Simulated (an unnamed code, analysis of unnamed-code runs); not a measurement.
# Hyperfine coupling of Mn2+ on a Ca site in CaF2 (PBE)

Subject: Mn2+ on a Ca site in CaF2. Wanted: its hyperfine coupling, in one set-up (PBE, 96-site cell, measured lattice, 420 eV, k: the single point 1/4 1/4 1/4 then 2x2x2 shifted 0.5 0.5 0.5). The model is a cell of 96 host atoms with 1 Ca taken out and 1 Mn put in. The isotropic coupling follows from the spin density at the nucleus, the nuclear g-factor and the total spin. The measured lattice removes the functional's error in the volume.

**The experiment.** 55Mn, isotropic, printed as —97.8 10^-4 cm^-1: -293.2 MHz, by EPR (“Electronic structure of transition-atom impurities in semiconductors: Substitutional 3d impurities in silicon”, 1983, A. Zunger and U. Lindefelt). The calculation is set beside it at the end.

Program: the unnamed code. Level of theory: plane-wave PAW DFT, PBE; relaxation of all atoms of a defect supercell. Results are calculated unless marked as measured.

## Step 1: The starting structure

The cell holds 96 atoms: 31 Ca, 64 F and 1 Mn. Its edges and angles: a = 10.924 Å, b = 10.924 Å, c = 10.924 Å, α = 90.0°, β = 90.0°, γ = 90.0°. It derives from CaF2 (space group Fm-3m). Nearest the centre at fractional (0.500, 0.500, 0.500): Mn85 at 0.00 Å, F12 at 2.37 Å, F31 at 2.37 Å, F20 at 2.37 Å, F54 at 2.37 Å, F81 at 2.37 Å, F70 at 2.37 Å, F47 at 2.37 Å.

The host's primitive cell comes from a first run (plane-wave PAW DFT, PBE; relaxation of the host's atoms at the measured cell): vectors of 3.862, 3.862 and 3.862 Å. That is 13.58 Å³ an atom. The supercell is built on it.

## Step 2: Relaxation, charge 0

Every later number rests on the structure around the defect, so the atoms are relaxed at the host's lattice first.

Input file relax/input.yaml:

```yaml
relax:
  f_tol: 0.02
  max_steps: 80
  escape_saddle: false
crystal:
  lattice:
    - [10.924, 0.0, 0.0]
    - [0.0, 10.924, 0.0]
    - [0.0, 0.0, 10.924]
  atoms:
    - { symbol: Ca, position: [0.0, 0.0, 0.0] }
    - { symbol: Ca, position: [0.0, 0.25, 0.25] }
[... 3 atom lines left out ...]
    - { symbol: F, position: [0.125, 0.375, 0.375] }
    - { symbol: F, position: [0.375, 0.125, 0.375] }
    - { symbol: F, position: [0.375, 0.375, 0.125] }
[... 3 atom lines left out ...]
    - { symbol: F, position: [0.375, 0.375, 0.375] }
[... 3 atom lines left out ...]
    - { symbol: Ca, position: [0.25, 0.25, 0.5] }
[... 3 atom lines left out ...]
    - { symbol: F, position: [0.375, 0.375, 0.625] }
[... 1 atom line left out ...]
    - { symbol: F, position: [0.125, 0.375, 0.625] }
    - { symbol: F, position: [0.375, 0.125, 0.625] }
    - { symbol: F, position: [0.375, 0.375, 0.875] }
[... 2 atom lines left out ...]
    - { symbol: Ca, position: [0.25, 0.5, 0.25] }
[... 3 atom lines left out ...]
    - { symbol: F, position: [0.375, 0.625, 0.375] }
[... 1 atom line left out ...]
    - { symbol: F, position: [0.125, 0.625, 0.375] }
[... 1 atom line left out ...]
    - { symbol: F, position: [0.375, 0.625, 0.125] }
    - { symbol: F, position: [0.375, 0.875, 0.375] }
[... 2 atom lines left out ...]
    - { symbol: Ca, position: [0.25, 0.5, 0.75] }
    - { symbol: Ca, position: [0.25, 0.75, 0.5] }
    - { symbol: F, position: [0.125, 0.625, 0.625] }
[... 1 atom line left out ...]
    - { symbol: F, position: [0.375, 0.625, 0.875] }
    - { symbol: F, position: [0.375, 0.875, 0.625] }
[... 2 atom lines left out ...]
    - { symbol: F, position: [0.375, 0.625, 0.625] }
[... 2 atom lines left out ...]
    - { symbol: Ca, position: [0.5, 0.25, 0.25] }
[... 3 atom lines left out ...]
    - { symbol: F, position: [0.625, 0.375, 0.375] }
[... 2 atom lines left out ...]
    - { symbol: F, position: [0.625, 0.125, 0.375] }
    - { symbol: F, position: [0.625, 0.375, 0.125] }
[... 1 atom line left out ...]
    - { symbol: F, position: [0.875, 0.375, 0.375] }
[... 1 atom line left out ...]
    - { symbol: Ca, position: [0.5, 0.25, 0.75] }
[... 1 atom line left out ...]
    - { symbol: Ca, position: [0.75, 0.25, 0.5] }
    - { symbol: F, position: [0.625, 0.125, 0.625] }
    - { symbol: F, position: [0.625, 0.375, 0.875] }
[... 1 atom line left out ...]
    - { symbol: F, position: [0.875, 0.375, 0.625] }
[... 1 atom line left out ...]
    - { symbol: F, position: [0.625, 0.375, 0.625] }
[... 3 atom lines left out ...]
    - { symbol: Ca, position: [0.5, 0.75, 0.25] }
    - { symbol: Ca, position: [0.75, 0.5, 0.25] }
[... 1 atom line left out ...]
    - { symbol: F, position: [0.625, 0.625, 0.125] }
    - { symbol: F, position: [0.625, 0.875, 0.375] }
    - { symbol: F, position: [0.875, 0.625, 0.375] }
[... 1 atom line left out ...]
    - { symbol: F, position: [0.625, 0.625, 0.375] }
[... 3 atom lines left out ...]
    - { symbol: Mn, position: [0.5, 0.5, 0.5], spin: 5.0 }
    - { symbol: Ca, position: [0.5, 0.75, 0.75] }
    - { symbol: Ca, position: [0.75, 0.5, 0.75] }
    - { symbol: Ca, position: [0.75, 0.75, 0.5] }
    - { symbol: F, position: [0.625, 0.625, 0.625] }
[... 3 atom lines left out ...]
    - { symbol: F, position: [0.625, 0.625, 0.875] }
    - { symbol: F, position: [0.625, 0.875, 0.625] }
    - { symbol: F, position: [0.875, 0.625, 0.625] }
    - { symbol: F, position: [0.875, 0.875, 0.875] }
basis:
  ecutwfc: 420
  xc_grid: 2
hamiltonian:
  xc: pbe
kpoints:
  mp_grid: { grid: [1, 1, 1], shift: [0.25, 0.25, 0.25] }
magnetization:
  spin_polarized: true
  initial_magnetization: 5
  spin_locking: { lock_magnetization: hard }
scf:
  occupations: { method: fermi_dirac, width: 0.01 }
  max_iter: 120
output:
  forces: true
checkpoint:
  write: "../relax.run"
  compress: false
  write_wavefunctions: true
  write_every: 100000
```

Started as:

```sh
dft run input.yaml --threads 2 --pin off --max-ram 4710MiB --backend cpu --events-out ev --progress --plain --runs-dir out
```

Numbers of over 12 decimals in the logs are rounded to 6 here.

Log:

```text
[... repeated set-up lines and file paths are left out, and long positions are rounded to six places ...]
Engine: dft, aarch64-unknown-linux-gnu
Pseudopotentials: kind: paw
Pseudopotential: Ca, paw, valence charge 10, recommended cutoff 420 eV (normal), Ca.paw
Pseudopotential: F, paw, valence charge 7, recommended cutoff 420 eV (normal), F.paw
Pseudopotential: Mn, paw, valence charge 15, recommended cutoff 420 eV (normal), Mn.paw
Functional definition: PBE
  parameter kappa = 0.804
  parameter beta = 0.066725
  exchange = pbe_x(kappa = kappa, mu = beta*pi^2/3)
  correlation = pbe_c(beta = beta)
Crystal: 96 atoms, lattice volume = 1303.602 Å³
Basis set: ecut = 420 eV, 25533 PW (Γ), exchange–correlation on 150×150×150 points (8 copies of the dense FFT grid, shifted against one another)
Bands: 485, of which v1, the nominal top of the filled ones, is band 387 counted from 1 (386 counted from 0)
Symmetry: 12 space group operations
k-points: 1
Non-local potential: Ca, projectors of the file, l = 0: 3, l = 1: 2, l = 2: 2
Non-local potential: F, projectors of the file, l = 0: 2, l = 1: 2, l = 2: 1
Non-local potential: Mn, projectors of the file, l = 0: 3, l = 1: 2, l = 2: 3, l = 3: 1
PAW form: soft (Blöchl's): semilocal exchange-correlation on the pseudo side does not see the compensation charge
PAW one-centre angular grid: Ca, 110 points (default); XC on 64 Gauss nodes
PAW one-centre angular grid: F, 110 points (default); XC on 64 Gauss nodes
PAW one-centre angular grid: Mn, 590 points (default); XC on 64 Gauss nodes
Initial density: superposition of atomic densities (chi_scale 0.1, normalization cell, long waves kept (reshape's long-wave potential 0.08 eV rms))
Starting moments: Σ|m| = 5 μB on 1 of 96 sites
Initial wavefunctions: pseudopotential atomic-orbital guess
Functional: x = pbe(κ = 0.804, μ = 0.219515), c = pbe(β = 0.066725)
SCF iter   1: F=—  HF=-112266.047640 eV  |F-HF|=—  |Δ(HF+E_count)|=         —  Δρ=1.46e-1 (↑8.13e-2 ↓1.46e-1)  dr2=6.35e2  dr2_m=2.79e1  M=5.000 μB ∫|m|=5.073 μB  β_m=0.30  ethr=3.10e-3  ⟨swp⟩=10.0  Hψ=5171  notcnv=0
preconditioner: auto → Resta (q_TF=auto, 2.501 Å⁻¹)  ε∞=4.2  [insulator: Δε(μ)=0.071 eV  Ē_g=15.225 eV  σ=0.010 eV  W_gap=0.51  n_scr=340 (ndim 8)  ℏωp=27.3 eV  f_vac=0.000  D(μ)=52.88/eV (n_scr^D=460)  ε∞_Penn≈4.2]
spin=Collinear: Resta preconditioning applied to the charge; magnetization (m = ρ↑ − ρ↓) channel mixes plain (no charge-response kernel on spin).
SCF iter   2: F=—  HF=-112186.443532 eV  |F-HF|=—  |Δ(HF+E_count)|=    7.96e1  Δρ=1.03e-1 (↑1.03e-1 ↓3.63e-2)  dr2=3.77e2  dr2_m=1.68e1  M=5.000 μB ∫|m|=5.062 μB  β_m=0.28  ethr=3.10e-3  ⟨swp⟩=6.5  Hψ=2822  notcnv=0  defer=143
SCF iter   3: F=—  HF=-112165.433440 eV  |F-HF|=—  |Δ(HF+E_count)|=    2.10e1  Δρ=3.12e-2 (↑3.12e-2 ↓2.81e-2)  dr2=4.25e1  dr2_m=4.50e0  M=5.000 μB ∫|m|=5.110 μB  β_m=0.29  ethr=3.10e-3  ⟨swp⟩=5.0  Hψ=2767  notcnv=0  defer=153
SCF iter   4: F=—  HF=-112158.275816 eV  |F-HF|=—  |Δ(HF+E_count)|=    7.16e0  Δρ=2.25e-2 (↑2.25e-2 ↓1.96e-2)  dr2=2.32e1  dr2_m=2.29e0  M=5.000 μB ∫|m|=5.087 μB  β_m=0.57  ethr=3.10e-3  ⟨swp⟩=3.0  Hψ=1333  notcnv=0  defer=188
SCF iter   5: F=—  HF=-112150.545309 eV  |F-HF|=—  |Δ(HF+E_count)|=    7.73e0  Δρ=6.48e-3 (↑5.89e-3 ↓6.48e-3)  dr2=3.08e0  dr2_m=3.36e-2  M=5.000 μB ∫|m|=5.041 μB  β_m=0.64  ethr=3.00e-3  ⟨swp⟩=4.0  Hψ=1748  notcnv=0  defer=187
SCF iter   6: F=—  HF=-112150.209064 eV  |F-HF|=—  |Δ(HF+E_count)|=   3.36e-1  Δρ=4.01e-3 (↑4.01e-3 ↓3.01e-3)  dr2=7.84e-1  dr2_m=3.94e-2  M=5.000 μB ∫|m|=5.031 μB  β_m=0.78  ethr=3.99e-4  ⟨swp⟩=5.0  Hψ=1903  notcnv=0  defer=186
SCF iter   7: F=—  HF=-112150.471057 eV  |F-HF|=—  |Δ(HF+E_count)|=   2.62e-1  Δρ=2.99e-3 (↑2.99e-3 ↓1.44e-3)  dr2=2.32e-1  dr2_m=4.26e-2  M=5.000 μB ∫|m|=5.028 μB  β_m=0.87  ethr=1.01e-4  ⟨swp⟩=3.5  Hψ=1199  notcnv=0  defer=186
SCF iter   8: F=—  HF=-112150.596537 eV  |F-HF|=—  |Δ(HF+E_count)|=   1.25e-1  Δρ=2.55e-3 (↑2.55e-3 ↓1.08e-3)  dr2=1.45e-1  dr2_m=2.14e-2  M=5.000 μB ∫|m|=5.026 μB  β_m=0.80  ethr=3.00e-5  ⟨swp⟩=5.0  Hψ=1690  notcnv=0  defer=186
SCF iter   9: F=—  HF=-112150.592510 eV  |F-HF|=—  |Δ(HF+E_count)|=   4.03e-3  Δρ=1.67e-3 (↑1.67e-3 ↓3.44e-4)  dr2=6.50e-2  dr2_m=1.12e-2  M=5.000 μB ∫|m|=5.024 μB  β_m=0.80  ethr=1.88e-5  ⟨swp⟩=5.0  Hψ=1592  notcnv=0  defer=186
SCF iter  10: F=—  HF=-112150.583981 eV  |F-HF|=—  |Δ(HF+E_count)|=   8.53e-3  Δρ=1.18e-3 (↑1.18e-3 ↓1.39e-4)  dr2=3.48e-2  dr2_m=4.10e-3  M=5.000 μB ∫|m|=5.023 μB  β_m=0.79  ethr=8.41e-6  ⟨swp⟩=3.5  Hψ=1530  notcnv=0  defer=187
SCF iter  11: F=—  HF=-112150.570504 eV  |F-HF|=—  |Δ(HF+E_count)|=   1.35e-2  Δρ=4.94e-4 (↑4.94e-4 ↓2.32e-4)  dr2=2.97e-3  dr2_m=4.65e-4  M=5.000 μB ∫|m|=5.021 μB  β_m=0.69  ethr=4.51e-6  ⟨swp⟩=5.5  Hψ=1604  notcnv=0  defer=187
SCF iter  12: F=—  HF=-112150.567376 eV  |F-HF|=—  |Δ(HF+E_count)|=   3.13e-3  Δρ=9.49e-5 (↑9.49e-5 ↓5.68e-5)  dr2=1.40e-4  dr2_m=2.46e-5  M=5.000 μB ∫|m|=5.021 μB  β_m=0.85  ethr=3.84e-7  ⟨swp⟩=2.5  Hψ=1735  notcnv=0  defer=187
SCF iter  13: F=—  HF=-112150.567735 eV  |F-HF|=—  |Δ(HF+E_count)|=   3.58e-4  Δρ=2.02e-5 (↑2.02e-5 ↓1.92e-5)  dr2=1.45e-5  dr2_m=1.09e-7  M=5.000 μB ∫|m|=5.021 μB  β_m=0.87  ethr=1.81e-8  ⟨swp⟩=2.0  Hψ=1566  notcnv=0  defer=187
SCF iter  14: F=-112150.567741 eV  HF=-112150.567744 eV  |F-HF|=3.51e-6  |Δ(HF+E_count)|=   9.29e-6  Δρ=1.45e-5 (↑1.45e-5 ↓1.30e-5)  dr2=5.83e-6  dr2_m=8.00e-8  M=5.000 μB ∫|m|=5.021 μB  ethr=1.29e-9  ⟨swp⟩=3.0  Hψ=2463  notcnv=0
SCF 1 converged in 14 iterations: F = -112150.567741 eV  dr2 = 5.83e-6
  greatest PAW one-centre occupation: 1.004 electrons in one spin orbital (limit 2), on the Mn atom at site 84 (counted from 0), in its partial waves of l = 1
relax step   1: F+E_penalty+E_count = -112150.56774053 eV  Δ(F+E_penalty+E_count) = +0.000e0 eV  max|allowed force component| = 2.407e-1 eV/Å  Δτ_max = 0.0000 Å  (14 SCF iters, dr2 threshold 1.00e-5 eV, accepted)
[... the SCF cycles and remarks between the steps are left out from here to the last step ...]
relax step   2: F+E_penalty+E_count = -112150.67163642 eV  Δ(F+E_penalty+E_count) = -1.039e-1 eV  max|allowed force component| = 2.971e-2 eV/Å  Δτ_max = 0.0669 Å  (6 SCF iters, dr2 threshold 3.62e-6 eV, accepted)
SCF iter   1: F=—  HF=-112150.681397 eV  |F-HF|=—  |Δ(HF+E_count)|=         —  Δρ=3.62e-4 (↑3.55e-4 ↓3.62e-4)  dr2=3.74e-3  dr2_m=3.66e-6  M=5.000 μB ∫|m|=5.021 μB  β_m=0.30  ethr=4.70e-6  ⟨swp⟩=5.5  Hψ=2543  notcnv=0  defer=187
SCF iter   2: F=—  HF=-112150.680653 eV  |F-HF|=—  |Δ(HF+E_count)|=   7.44e-4  Δρ=2.41e-4 (↑2.36e-4 ↓2.41e-4)  dr2=1.53e-3  dr2_m=2.09e-6  M=5.000 μB ∫|m|=5.021 μB  β_m=0.55  ethr=4.83e-7  ⟨swp⟩=1.0  Hψ=1116  notcnv=0  defer=187
SCF iter   3: F=—  HF=-112150.680286 eV  |F-HF|=—  |Δ(HF+E_count)|=   3.67e-4  Δρ=3.98e-5 (↑3.98e-5 ↓3.98e-5)  dr2=3.15e-5  dr2_m=1.45e-7  M=5.000 μB ∫|m|=5.021 μB  β_m=0.67  ethr=1.98e-7  ⟨swp⟩=2.0  Hψ=1353  notcnv=0  defer=187
SCF iter   4: F=—  HF=-112150.675929 eV  |F-HF|=—  |Δ(HF+E_count)|=   4.36e-3  Δρ=1.44e-5 (↑1.35e-5 ↓1.44e-5)  dr2=6.35e-6  dr2_m=1.12e-8  M=5.000 μB ∫|m|=5.021 μB  β_m=0.63  ethr=4.07e-9  ⟨swp⟩=2.0  Hψ=1476  notcnv=0  defer=187
SCF iter   5: F=—  HF=-112150.675929 eV  |F-HF|=—  |Δ(HF+E_count)|=   6.01e-7  Δρ=3.62e-6 (↑3.62e-6 ↓3.41e-6)  dr2=7.20e-7  dr2_m=2.05e-9  M=5.000 μB ∫|m|=5.021 μB  β_m=0.81  ethr=8.21e-10  ⟨swp⟩=2.0  Hψ=1476  notcnv=0  defer=187
SCF iter   6: F=-112150.675929 eV  HF=-112150.675929 eV  |F-HF|=7.64e-9  |Δ(HF+E_count)|=   2.52e-7  Δρ=1.72e-6 (↑1.72e-6 ↓1.15e-6)  dr2=6.22e-8  dr2_m=2.94e-9  M=5.000 μB ∫|m|=5.021 μB  ethr=1.29e-11  ⟨swp⟩=3.5  Hψ=2526  notcnv=0
SCF 3 converged in 6 iterations: F = -112150.675929 eV  dr2 = 6.22e-8
relax step   3: F+E_penalty+E_count = -112150.67592879 eV  Δ(F+E_penalty+E_count) = -4.292e-3 eV  max|allowed force component| = 1.486e-2 eV/Å  Δτ_max = 0.0067 Å  (6 SCF iters, accepted)
NSCF: frozen V_eff on 1 k-points
the band table was solved once a step of the walk had ended and its energy, with any forces and stress, was formed, with the checks that follow a solve (3794 applications of the Hamiltonian). They found nothing against the state; [...]
SCF converged after 6 iterations
Stability checked in part: among states of this total moment the steps that led to this state did not find it unstable. No probe was made; neither looks for a lower state of another moment (fixed_total_moment; see scf.lower_state_search)
Magnetization: 5.0000 μB (389.0000 up, 384.0000 down)
Absolute magnetization: 5.0205 μB (∫|ρ↑−ρ↓|, with the PAW one-centre terms)
Spin contamination: 0.0039 ħ² per cell (⟨S²⟩ above its minimum at these occupations)
Per-site moments (μB) at R_I (Å): [(2.179140311257019e-7, 0.975662), (6.782940664298652e-7, 0.975682), (6.782940662654023e-7, 0.975682), [... 93 left out ...]
Free energy (F): -112150.675929 eV
Harris-Foulkes:  -112150.675929 eV  (|F-HF|=7.64e-9)
Internal energy: -112150.675929 eV  (E = F + TS)
E sigma→0 (E₀):  -112150.675929 eV
Fermi energy:    7.514015 (↑ 8.222146, ↓ 6.278552) eV
--- Per-component energies (eV) ---
  E_band       = -6191.552337
  E_kinetic    = 22221.093039
  E_local      = -59280.009693  (includes V_loc(G=0)·N_el)
  E_nonlocal   = 6917.416207
  E_hartree    = 21289.281482
  E_xc         = -9538.803344
  E_vxc        = -12080.208319  (∫ρ·V_xc dr)
  E_paw        = -40757.933896  (= ΣΔE_a)
  E_vpaw       = -6548.541641  (= ΣTr[D̂ρ^β])
  E_aug_tail   = 0.131494  (compensation charges beyond the density's cutoff)
  E_ewald      = -53001.851219
  E_smearing   = -0.000000  (= −TS)
  E_closure    = 0.000000  (closes the sum)
  Σ components = -112150.675929   (vs F -112150.675929, Δ=0.00e0)
--- Forces (eV/Å), atoms counted from 1 ---
  atom   1  Ca    -0.00000000     0.00000000    -0.00000000
  atom   2  Ca    -0.00000588    -0.01480175    -0.01480175
  [... 9 atoms left out ...]
  atom  12  F     -0.00676989    -0.00676989    -0.00676989
  [... 7 atoms left out ...]
  atom  20  F     -0.00675597    -0.00675597     0.00675888
  [... 10 atoms left out ...]
  atom  31  F     -0.00675597     0.00675888    -0.00675597
  [... 15 atoms left out ...]
  atom  47  F     -0.00675888     0.00675597     0.00675597
  [... 2 atoms left out ...]
  atom  50  Ca     0.00001364     0.01486397     0.01486397
  [... 3 atoms left out ...]
  atom  54  F      0.00675888    -0.00675597    -0.00675597
  [... 15 atoms left out ...]
  atom  70  F      0.00675597    -0.00675888     0.00675597
  [... 10 atoms left out ...]
  atom  81  F      0.00675597     0.00675597    -0.00675888
  [... 3 atoms left out ...]
  atom  85  Mn     0.00000000    -0.00000000     0.00000000
  [... 3 atoms left out ...]
  atom  89  F      0.00676989     0.00676989     0.00676989
  [... 7 atoms left out ...]
  max |Σ_I F_I| component: 1.47e-17 eV/Å
--- Band table (eV) ---
  k-point 0 ↑: bands = ["-74.2880", "-43.0464", "-43.0464", "-43.0464", [... 477 left out ...] "13.3920", "13.3920", "13.4749", "13.4886"]
  k-point 0 ↓: bands = ["-69.1787", "-38.0336", "-38.0336", "-38.0336", [... 477 left out ...] "13.3943", "13.3982", "13.4937", "13.4937"]
--- Relaxed structure (3 steps of the walk, 3 accepted, 0 SCFs on fresh bases) ---
  F+E_penalty+E_count = -112150.67592879 eV   max|allowed force component| = 1.486e-2 eV/Å
  atoms:
    - { symbol: Ca, position: [0, 0, 0] }
    - { symbol: Ca, position: [-4.914543748057651e-8, 0.250098, 0.250098] }
    [... 9 atoms left out ...]
    - { symbol: F, position: [0.378275, 0.378275, 0.378275] }
    [... 7 atoms left out ...]
    - { symbol: F, position: [0.378274, 0.378274, 0.621726] }
    [... 10 atoms left out ...]
    - { symbol: F, position: [0.378274, 0.621726, 0.378274] }
    [... 15 atoms left out ...]
    - { symbol: F, position: [0.378274, 0.621726, 0.621726] }
    [... 2 atoms left out ...]
    - { symbol: Ca, position: [0.500000, 0.251098, 0.251098] }
    [... 3 atoms left out ...]
    - { symbol: F, position: [0.621726, 0.378274, 0.378274] }
    [... 15 atoms left out ...]
    - { symbol: F, position: [0.621726, 0.378274, 0.621726] }
    [... 10 atoms left out ...]
    - { symbol: F, position: [0.621726, 0.621726, 0.378274] }
    [... 3 atoms left out ...]
    - { symbol: Mn, position: [0.5, 0.5, 0.5] }
    [... 3 atoms left out ...]
    - { symbol: F, position: [0.621725, 0.621725, 0.621725] }
    [... 7 atoms left out ...]
```

Elapsed: 4.1 min, on 2 threads of Arm Neoverse V2, shared host; peak memory 3.7 GiB; 8.1 min of CPU time.

[end of part 1 of 2]

[Logs are printed without paths, hosts, clocks, repeated set-up lines and the standing remarks that a program may print on its own settings, such as how far it seeks lower states.]

[Hosts, paths, dates, database ids (printed as entryN), source tags and the programs' standing remarks are cut or masked in the printed files.]

[For some hosts the program warned that the k-mesh of the response run may be too coarse for force constants and the static dielectric constant; such warnings are not shown here.]
